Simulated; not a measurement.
# EuO (Fm-3m): phonons up a ladder of methods, part 2 of 3

Wanted: the same phonon run on EuO (Fm-3m) at several levels of theory.

DFT PBEsol+U, scalar-relativistic, plane waves, PAW; PAW set soft_1 (the session's first sound run).

So far. Step 6 (The orders compared): The start carried on is the ferromagnetic one. Step 8 (Tight relaxation): The forces vanish by symmetry and the pressure is 0.000 GPa, within the tolerances set. The cell now holds 16.44 Å³/atom.

### Step 9. Phonons at this level, U eff Eu: 6.0 eV, level PBEsol+U, PAW; PAW set soft 1

Phonons at the base level, against which the other rungs are read.

Contents of input.yaml:

```yaml
crystal:
  lattice:
    - [0.0, 2.5425696129, 2.5425696129]
    - [2.5425696129, 0.0, 2.5425696129]
    - [2.5425696129, 2.5425696129, 0.0]
  atoms:
    - { symbol: Eu, position: [0.0, 0.0, 0.0], spin: 7.41 }
    - { symbol: O, position: [0.5, 0.5, 0.5] }
kpoints:
  mp_grid: { grid: [16, 16, 16] }
hamiltonian:
  xc: pbesol
  hubbard:
    sites: [{ species: Eu, l: f, u_eff: 6.0 }]
    projectors: ortho-atomic
  pseudopotentials: { kind: paw, paw: { folder: soft_1 }, xc_functional: pbe }
scf:
  occupations: { method: gaussian, width: 0.15 }
  convergence: { dr2_threshold: 1.0e-10 }
output:
  eigenvalues: true
  populations: true
magnetization:
  spin_polarized: true
phonons:
  method: dfpt
```

The run is started by

```console
$ dft run input.yaml --threads 4 --pin off --max-ram 16384MiB --backend cpu --events-out ev --progress --plain --runs-dir out
```

Numbers of over 12 decimals in the logs are rounded to 6 here.

The log of the run:

```text
[...]
Crystal: 2 atoms, lattice volume = 32.874 Å³
Basis set: ecut = 420 eV, 645 PW (Γ), exchange–correlation on 50×50×50 points (8 copies of the dense FFT grid, shifted against one another)
Bands: 22, of which v1, the nominal top of the filled ones, is band 12 counted from 1 (11 counted from 0)
Symmetry: 48 space group operations
[...]
k-points: 145 of 4096
[...]
SCF 1 converged in 9 iterations: F = -9228.381394 eV  dr2 = 1.56e-13
[...]
Bands: 20, of which v1, the nominal top of the filled ones, is band 12 counted from 1 (11 counted from 0)
k-points: 349 of 4096 (irreducible under 8 space group operations, time reversal used)
[...]
Stability of the state it starts from, as read at its close in the collinear treatment: not read negative (Ritz values of 1 − χ₀K, real part plus size of imaginary part, from 0.59 to 0.90, by its mixing steps under the symmetry group of the SCF that read it); nothing settles its magnetic order
[...]
SCF iter   2: F=-9228.381394 eV  HF=-9228.381394 eV  |F-HF|=5.46e-12  |Δ(HF+E_count)|=   3.97e-8  Δρ=1.01e-7 (↑1.01e-7 ↓6.96e-8)  dr2=6.34e-12  dr2_m=3.73e-13  M=7.000 μB ∫|m|=7.214 μB  ethr=1.00e-12  ⟨swp⟩=10.4  Hψ=81233  notcnv=0
SCF 2 converged in 2 iterations: F = -9228.381394 eV  dr2 = 6.34e-12
DFPT response loops at Γ: preconditioner auto → Kerker (q_TF=auto, 2.571 Å⁻¹) (partly filled bands, converged f_vac=0.000); β = 1.00, the filter's whole step (`scf.mixing.beta` (0.30) is not read by the response loops under this deck's `scf.mixing.preconditioner`; to damp them name `kerker` or `kerker_dos`, under which they read `scf.mixing.beta`, and type it under 1.00, their step now; both keys bind the ground state too); Broyden in place of MSR1
SCF converged after 2 iterations
Magnetization: 7.0000 μB (15.0000 up, 8.0000 down)
Absolute magnetization: 7.2137 μB (∫|ρ↑−ρ↓|, with the PAW one-centre terms)
[...]
Per-site moments (μB) at R_I (Å): [(6.733971, 1.048810), (-0.092275, 1.048810)]
Free energy (F): -9228.381394 eV
[...]
Internal energy: -9228.380689 eV  (E = F + TS)
E sigma→0 (E₀):  -9228.381042 eV
Entropy (-TS):   -0.000705 eV (-0.353 meV/atom)
Fermi energy:    13.122830 eV
[...]
--- Band table (eV; the first three rows and the last of 698) ---
  k-point 0 ↑: bands = [... 8 lower, 11.7688, 12.2583, 12.2583, 12.2583, 13.0636, 13.0636, 13.0636, 14.0834, ... 4 higher]
  k-point 1 ↑: bands = [... 8 lower, 11.7735, 12.2419, 12.2419, 12.2587, 12.9654, 13.0080, 13.0080, 14.3239, ... 4 higher]
  k-point 2 ↑: bands = [... 8 lower, 11.7873, 12.1986, 12.1986, 12.2598, 12.7803, 12.8657, 12.8657, 14.9078, ... 4 higher]
  k-point 348 ↓: bands = [... 8 lower, 16.7894, 16.7894, 19.8469, 22.3018, 22.4114, 22.4114, 22.8022, 22.8274, ... 4 higher]
Occupation matrices written to <dir>
--- Phonons (Γ-DFPT): 2 representative perturbations + reference, on 349 of 4096 k-points (Σ response iterations 21) ---
  k mesh reduced under 8 symmetry operations, with k and −k counted as one. Each operation leaves every solved perturbation unchanged. A smaller set is not considered because the run has a Hubbard term
  ASR residual: 1.171e-4 → 0.000e0 eV/Å²; symmetrization residual: 4.484e-7 eV/Å²
  ASR residual per site (eV/Å²): 9.91e-5 1.17e-4
  Γ frequencies (cm⁻¹): 0.00 0.00 0.00 173.71 173.71 173.71
  non-analytic LO–TO correction: not included (Born effective charges unavailable; polar crystals: no LO–TO splitting at Γ)
--- Löwdin populations: 2 sites ---
  site symbol       q [e]    m [muB]
     0     Eu     16.3832     7.1041
     1      O      6.5661    -0.1138
  spilling = 0.002202 (of n_electrons = 23.000000)
```

It took 75 s on 4 threads of Arm Neoverse V1, shared host; peak memory 1.2 GiB; 4.7 min of CPU time.

This step gave:

```
sum-rule residual before enforcement                    : 1.17e-4 eV/Å²
point group                                             : m-3m
highest optical mode at the zone centre (no LO-TO term) : 173.7 cm⁻¹
lowest optical zone-centre mode                         : 173.7 cm⁻¹
```

Patterns of degenerate modes are one choice out of their space. Modes at Γ, with each element's share of the kinetic energy:

```tsv
mode	frequency (cm⁻¹)	symmetry	Eu %	O %
1	0.0	acoustic	90	10
2	0.0	acoustic	90	10
3	0.0	acoustic	90	10
4	173.7	T1u	10	90
5	173.7	T1u	10	90
6	173.7	T1u	10	90
```

Displacements in mode 6 (173.7 cm⁻¹), the largest set to 1:
```
Eu1  0.00  0.00 -0.11
O2   0.00  0.00  1.00
```

Acoustic zeros apart, the lowest mode solved is real, 174 cm⁻¹.

### Step 10. Relaxation at the next level, level PBEsol, PAW; PAW set soft 1

The Hubbard U is taken away, to see what it did. The cell is relaxed at this level first, starting from the base cell; the level goes from PBEsol+U, PAW; PAW set soft_1 to PBEsol, PAW; PAW set soft_1.

This step: DFT PBEsol, scalar-relativistic, plane waves, PAW; PAW set soft_1.

input.yaml, the sections that differ from step 9:

```yaml
hamiltonian:
  xc: pbesol
  pseudopotentials: { kind: paw, paw: { folder: soft_1 }, xc_functional: pbe }
scf:
  occupations: { method: gaussian, width: 0.15 }
output:
  forces: true
  stress: true
  eigenvalues: true
  populations: true
relax:
  adjacent_minimum: "off"
  f_tol: 0.001
  max_steps: 60
  cell: { stress_tol: 0.01 }
# crystal, kpoints, magnetization: as in step 9
# phonons: removed
```

The log of the run:

```text
Warning: where an SCF of this run starts from atoms to list the orders of its open shells, Eu (site 0, from 0) starts with 6.35 μB on its 4f shell and 0.65 μB on its 5d shell, in the place of the 7.41 μB that the deck gives it: its open shells can hold no more by Hund's first rule. To start from spheres of the given moment, type scf.initial_density.shell_occupations: []
[...]
cell:  # Å, volume = 30.6013 Å³
    - [0, 2.482581, 2.482581]
    - [2.482581, 0, 2.482581]
    - [2.482581, 2.482581, 0]
  atoms:
    - { symbol: Eu, position: [0, 0, 0] }
    - { symbol: O, position: [0.5, 0.5, 0.5] }
--- Löwdin populations: 2 sites ---
  site symbol       q [e]    m [muB]
     0     Eu     16.5311     6.9769
     1      O      6.4387    -0.0993
  spilling = 0.001310 (of n_electrons = 23.000000)
[key lines of the parts left out:]
SCF converged after 9 iterations
Magnetization: 6.8859 μB (14.9429 up, 8.0571 down)
Free energy (F): -9228.998278 eV
Fermi energy:    15.411837 eV
P = ⅓ Tr σ = -0.0008 GPa (-0.008 kbar)
```

The job ended after 29 s (4 threads; peak memory 0.46 GiB).

Relaxation path:

```tsv
step	energy less that of the first step (eV)	largest force component (eV/Å)	pressure (GPa)	volume (Å³)
1	0.0000	0.0000	-6.73	32.87
2	-0.0165	0.0000	7.84	28.87
3	-0.0529	0.0000	-0.87	30.89
4	-0.0540	0.0000	-0.10	30.68
5	-0.0541	0.0000	0.00	30.65
6*	-0.0511	0.0000	-0.18	30.65
7	-0.0513	0.0000	0.00	30.60
8*	-0.0512	0.0000	0.00	30.60
```

Relaxation steps marked * repeat the geometry before them on a plane-wave basis chosen anew for their cell, so energy and pressure can jump there.

Forces are held to the 48 operations that the run works with; a distortion that breaks them can't arise in this run.

```tsv
conventional cell, symmetrised	before	after	change
a (Å)	5.085	4.965	-2.4 %
b (Å)	5.085	4.965	-2.4 %
c (Å)	5.085	4.965	-2.4 %
volume (Å³/atom)	16.44	15.30	-6.9 %
```

The relaxed structure:

```xyz
2
Lattice="0.0000 2.4826 2.4826 2.4826 0.0000 2.4826 2.4826 2.4826 0.0000" Properties=species:S:1:pos:R:3 pbc="T T T"
Eu    0.0000    0.0000    0.0000
O     2.4826    2.4826    2.4826
```

This step gave:

```yaml
magnetization: 6.886 μB
absolute_magnetization: 7.077 μB
site_moments: 6.509, -0.07740 μB
pressure: -7.70e-4 GPa
volume_per_atom: 15.30 Å³
```

The volume is 15.30 Å³/atom, -6.9 % against the base level.

### Step 11. Phonons at this level, level PBEsol, PAW; PAW set soft 1

Phonons at this level's own cell.

input.yaml, the sections that differ from step 10:

```yaml
crystal:
  lattice:
    - [0.0, 2.4825814319, 2.4825814319]
    - [2.4825814319, 0.0, 2.4825814319]
    - [2.4825814319, 2.4825814319, 0.0]
  atoms:
    - { symbol: Eu, position: [0.0, 0.0, 0.0], spin: 7.16 }
    - { symbol: O, position: [0.5, 0.5, 0.5] }
output:
  eigenvalues: true
  populations: true
phonons:
  method: dfpt
# kpoints, hamiltonian, scf, magnetization: as in step 10
# relax: removed
```

The log of the run:

```text
[...]
Crystal: 2 atoms, lattice volume = 30.601 Å³
Basis set: ecut = 420 eV, 609 PW (Γ), exchange–correlation on 48×48×48 points (8 copies of the dense FFT grid, shifted against one another)
Bands: 20, of which v1, the nominal top of the filled ones, is band 12 counted from 1 (11 counted from 0)
Symmetry: 48 space group operations
[...]
ASR residual: 4.727e-5 → 0.000e0 eV/Å²; symmetrization residual: 1.307e-6 eV/Å²
  ASR residual per site (eV/Å²): 2.55e-5 4.73e-5
  Γ frequencies (cm⁻¹): 0.00 0.00 0.00 267.96 267.96 267.96
[...]
--- Löwdin populations: 2 sites ---
  site symbol       q [e]    m [muB]
     0     Eu     16.5311     6.9769
     1      O      6.4387    -0.0993
  spilling = 0.001310 (of n_electrons = 23.000000)
[key lines of the parts left out:]
SCF converged after 6 iterations
Magnetization: 6.8859 μB (14.9429 up, 8.0571 down)
Free energy (F): -9228.998278 eV
Fermi energy:    15.411837 eV
```

Run time: 31 s. Hardware: 4 threads; peak memory 1.2 GiB; 1.9 min of CPU time.

Patterns of degenerate modes are one choice out of their space. The modes at Γ (shares of kinetic energy by element, %):

```tsv
mode	frequency (cm⁻¹)	symmetry	Eu %	O %
1	0.0	acoustic	90	10
2	0.0	acoustic	90	10
3	0.0	acoustic	90	10
4	268.0	T1u	10	90
5	268.0	T1u	10	90
6	268.0	T1u	10	90
```

The highest optical mode at the zone centre (no LO-TO term) is 268.0 cm⁻¹, +94.2 cm⁻¹ against the base run, at a volume -6.9 % from the base.

### Step 12. Relaxation at the next level, level LDA+U, PAW; PAW set soft 1, U eff Eu: 6.0 eV

LDA is the simplest rung. It overbinds, so a smaller cell is to be expected. The cell is relaxed at this level first, starting from the base cell; the level goes from PBEsol+U, PAW; PAW set soft_1 to LDA+U, PAW; PAW set soft_1.

This step: DFT LDA+U, scalar-relativistic, plane waves, PAW; PAW set soft_1.

Contents of input.yaml:

```yaml
crystal:
  lattice:
    - [0.0, 2.5425696129, 2.5425696129]
    - [2.5425696129, 0.0, 2.5425696129]
    - [2.5425696129, 2.5425696129, 0.0]
  atoms:
    - { symbol: Eu, position: [0.0, 0.0, 0.0], spin: 7.41 }
    - { symbol: O, position: [0.5, 0.5, 0.5] }
kpoints:
  mp_grid: { grid: [16, 16, 16] }
hamiltonian:
  xc: lda
  hubbard:
    sites: [{ species: Eu, l: f, u_eff: 6.0 }]
    projectors: ortho-atomic
  pseudopotentials: { kind: paw, paw: { folder: soft_1 }, xc_functional: pbe }
scf:
  occupations: { method: gaussian, width: 0.15 }
output:
  forces: true
  stress: true
  eigenvalues: true
  populations: true
magnetization:
  spin_polarized: true
relax:
  adjacent_minimum: "off"
  f_tol: 0.001
  max_steps: 60
  cell: { stress_tol: 0.01 }
```

The log of the run:

```text
[...]
Crystal: 2 atoms, lattice volume = 32.874 Å³
Basis set: ecut = 420 eV, 645 PW (Γ)
Bands: 20, of which v1, the nominal top of the filled ones, is band 12 counted from 1 (11 counted from 0)
Symmetry: 48 space group operations
[...]
k-points: 145 of 4096
[...]
Starting moments: Σ|m| = 7.41 μB on 1 of 2 sites
[...]
cell:  # Å, volume = 31.6369 Å³
    - [0, 2.510274, 2.510274]
    - [2.510274, 0, 2.510274]
    - [2.510274, 2.510274, 0]
  atoms:
    - { symbol: Eu, position: [0, 0, 0] }
    - { symbol: O, position: [0.5, 0.5, 0.5] }
--- Löwdin populations: 2 sites ---
  site symbol       q [e]    m [muB]
     0     Eu     16.4174     7.0924
     1      O      6.5343    -0.1018
  spilling = 0.002099 (of n_electrons = 23.000000)
[key lines of the parts left out:]
SCF converged after 8 iterations
Magnetization: 7.0000 μB (15.0000 up, 8.0000 down)
Free energy (F): -9124.117492 eV
Fermi energy:    13.561516 eV
P = ⅓ Tr σ = -0.0057 GPa (-0.057 kbar)
```

The job ended after 25 s (4 threads; peak memory 0.5 GiB).

The steps of the relaxation:

```tsv
step	energy less that of the first step (eV)	largest force component (eV/Å)	pressure (GPa)	volume (Å³)
1	0.0000	0.0000	-3.78	32.87
2	-0.0074	0.0000	4.12	30.58
3	-0.0177	0.0000	-0.21	31.73
4	-0.0179	0.0000	-0.01	31.68
5	-0.0179	0.0000	0.00	31.67
6*	-0.0151	0.0000	-0.13	31.67
7	-0.0152	0.0000	0.00	31.64
8*	-0.0151	0.0000	-0.01	31.64
```

Relaxation steps marked * repeat the geometry before them on a plane-wave basis chosen anew for their cell, so energy and pressure can jump there.

Forces are held to the 48 operations that the run works with; a distortion that breaks them can't arise in this run.

```tsv
conventional cell, symmetrised	before	after	change
a (Å)	5.085	5.021	-1.3 %
b (Å)	5.085	5.021	-1.3 %
c (Å)	5.085	5.021	-1.3 %
volume (Å³/atom)	16.44	15.82	-3.8 %
```

Final coordinates:

```
Eu O
1.0
     0.00000    2.51027    2.51027
     2.51027    0.00000    2.51027
     2.51027    2.51027    0.00000
Eu O
1 1
Direct
  0.00000 0.00000 0.00000
  0.50000 0.50000 0.50000
```

The volume is 15.82 Å³/atom, -3.8 % against the base level.

### Step 13. Phonons at this level, U eff Eu: 6.0 eV, level LDA+U, PAW; PAW set soft 1

Phonons at this level's own cell.

input.yaml, the sections that differ from step 12:

```yaml
crystal:
  lattice:
    - [0.0, 2.5102741649, 2.5102741649]
    - [2.5102741649, 0.0, 2.5102741649]
    - [2.5102741649, 2.5102741649, 0.0]
  atoms:
    - { symbol: Eu, position: [0.0, 0.0, 0.0], spin: 7.38 }
    - { symbol: O, position: [0.5, 0.5, 0.5] }
scf:
  occupations: { method: gaussian, width: 0.15 }
  convergence: { dr2_threshold: 1.0e-10 }
output:
  eigenvalues: true
  populations: true
phonons:
  method: dfpt
# kpoints, hamiltonian, magnetization: as in step 12
# relax: removed
```

The log of the run:

```text
[...]
Crystal: 2 atoms, lattice volume = 31.637 Å³
Basis set: ecut = 420 eV, 609 PW (Γ), exchange–correlation on 48×48×48 points (8 copies of the dense FFT grid, shifted against one another)
Bands: 22, of which v1, the nominal top of the filled ones, is band 12 counted from 1 (11 counted from 0)
Symmetry: 48 space group operations
[...]
k-points: 145 of 4096
[...]
Occupation matrices written to <dir>
[...]
ASR residual: 1.246e-4 → 0.000e0 eV/Å²; symmetrization residual: 5.385e-7 eV/Å²
  ASR residual per site (eV/Å²): 3.60e-5 1.25e-4
  Γ frequencies (cm⁻¹): 0.00 0.00 0.00 190.43 190.43 190.43
[...]
--- Löwdin populations: 2 sites ---
  site symbol       q [e]    m [muB]
     0     Eu     16.4174     7.0924
     1      O      6.5343    -0.1018
  spilling = 0.002099 (of n_electrons = 23.000000)
[key lines of the parts left out:]
SCF converged after 2 iterations
Magnetization: 7.0000 μB (15.0000 up, 8.0000 down)
Free energy (F): -9124.117493 eV
Fermi energy:    13.561514 eV
```

It took 64 s on 4 threads; peak memory 1.2 GiB; 3.9 min of CPU time.

Patterns of degenerate modes are one choice out of their space. Modes at Γ, with each element's share of the kinetic energy:

```tsv
mode	frequency (cm⁻¹)	symmetry	Eu %	O %
1	0.0	acoustic	90	10
2	0.0	acoustic	90	10
3	0.0	acoustic	90	10
4	190.4	T1u	10	90
5	190.4	T1u	10	90
6	190.4	T1u	10	90
```

The highest optical mode at the zone centre (no LO-TO term) is 190.4 cm⁻¹, +16.7 cm⁻¹ against the base run, at a volume -3.8 % from the base.

### Step 14. Relaxation at the next level, level PBE+U, PAW; PAW set soft 1, U eff Eu: 6.0 eV

PBE is the common GGA; it tends to give cells a little large. The cell is relaxed at this level first, starting from the base cell; the level goes from PBEsol+U, PAW; PAW set soft_1 to PBE+U, PAW; PAW set soft_1.

This step: DFT PBE+U, scalar-relativistic, plane waves, PAW; PAW set soft_1.

Contents of input.yaml:

```yaml
crystal:
  lattice:
    - [0.0, 2.5425696129, 2.5425696129]
    - [2.5425696129, 0.0, 2.5425696129]
    - [2.5425696129, 2.5425696129, 0.0]
  atoms:
    - { symbol: Eu, position: [0.0, 0.0, 0.0], spin: 7.41 }
    - { symbol: O, position: [0.5, 0.5, 0.5] }
kpoints:
  mp_grid: { grid: [16, 16, 16] }
hamiltonian:
  xc: pbe
  hubbard:
    sites: [{ species: Eu, l: f, u_eff: 6.0 }]
    projectors: ortho-atomic
  pseudopotentials: { kind: paw, paw: { folder: soft_1 } }
scf:
  occupations: { method: gaussian, width: 0.15 }
output:
  forces: true
  stress: true
  eigenvalues: true
  populations: true
magnetization:
  spin_polarized: true
relax:
  adjacent_minimum: "off"
  f_tol: 0.001
  max_steps: 60
  cell: { stress_tol: 0.01 }
```

The log of the run:

```text
[...]
Crystal: 2 atoms, lattice volume = 32.874 Å³
Basis set: ecut = 420 eV, 645 PW (Γ), exchange–correlation on 50×50×50 points (8 copies of the dense FFT grid, shifted against one another)
Bands: 20, of which v1, the nominal top of the filled ones, is band 12 counted from 1 (11 counted from 0)
Symmetry: 48 space group operations
[...]
cell:  # Å, volume = 34.7223 Å³
    - [0, 2.589363, 2.589363]
    - [2.589363, 0, 2.589363]
    - [2.589363, 2.589363, 0]
  atoms:
    - { symbol: Eu, position: [0, 0, 0] }
    - { symbol: O, position: [0.5, 0.5, 0.5] }
--- Löwdin populations: 2 sites ---
  site symbol       q [e]    m [muB]
     0     Eu     16.3251     7.0946
     1      O      6.6238    -0.1030
  spilling = 0.002224 (of n_electrons = 23.000000)
[key lines of the parts left out:]
SCF converged after 7 iterations
Magnetization: 7.0000 μB (15.0000 up, 8.0000 down)
Free energy (F): -9336.969042 eV
Fermi energy:    12.452932 eV
P = ⅓ Tr σ = 0.0028 GPa (0.028 kbar)
```

Run time: 29 s. Hardware: 4 threads; peak memory 0.51 GiB.

The steps of the relaxation:

```tsv
step	energy less that of the first step (eV)	largest force component (eV/Å)	pressure (GPa)	volume (Å³)
1	0.0000	0.0000	5.28	32.87
2	-0.0020	0.0000	-3.79	36.26
3	-0.0244	0.0000	-0.29	34.76
4	-0.0247	0.0000	0.02	34.65
5	-0.0247	0.0000	0.00	34.65
6*	-0.0291	0.0000	0.18	34.65
7	-0.0290	0.0000	0.00	34.72
8*	-0.0291	0.0000	0.00	34.72
```

Relaxation steps marked * repeat the geometry before them on a plane-wave basis chosen anew for their cell, so energy and pressure can jump there.

Forces are held to the 48 operations that the run works with; a distortion that breaks them can't arise in this run.

```tsv
conventional cell, symmetrised	before	after	change
a (Å)	5.085	5.179	+1.8 %
b (Å)	5.085	5.179	+1.8 %
c (Å)	5.085	5.179	+1.8 %
volume (Å³/atom)	16.44	17.36	+5.6 %
```

The relaxed structure:

```
Eu O
1.0
     0.00000    2.58936    2.58936
     2.58936    0.00000    2.58936
     2.58936    2.58936    0.00000
Eu O
1 1
Direct
  0.00000 0.00000 0.00000
  0.50000 0.50000 0.50000
```

The volume is 17.36 Å³/atom, +5.6 % against the base level.

(Continued in part 3 of 3.)

[Logs are printed without paths, hosts, clocks, repeated set-up lines and the standing remarks that a program may print on its own settings, such as how far it seeks lower states.]

[Hosts, paths, dates, database ids (printed as entryN), source tags and the programs' standing remarks are cut or masked in the printed files.]
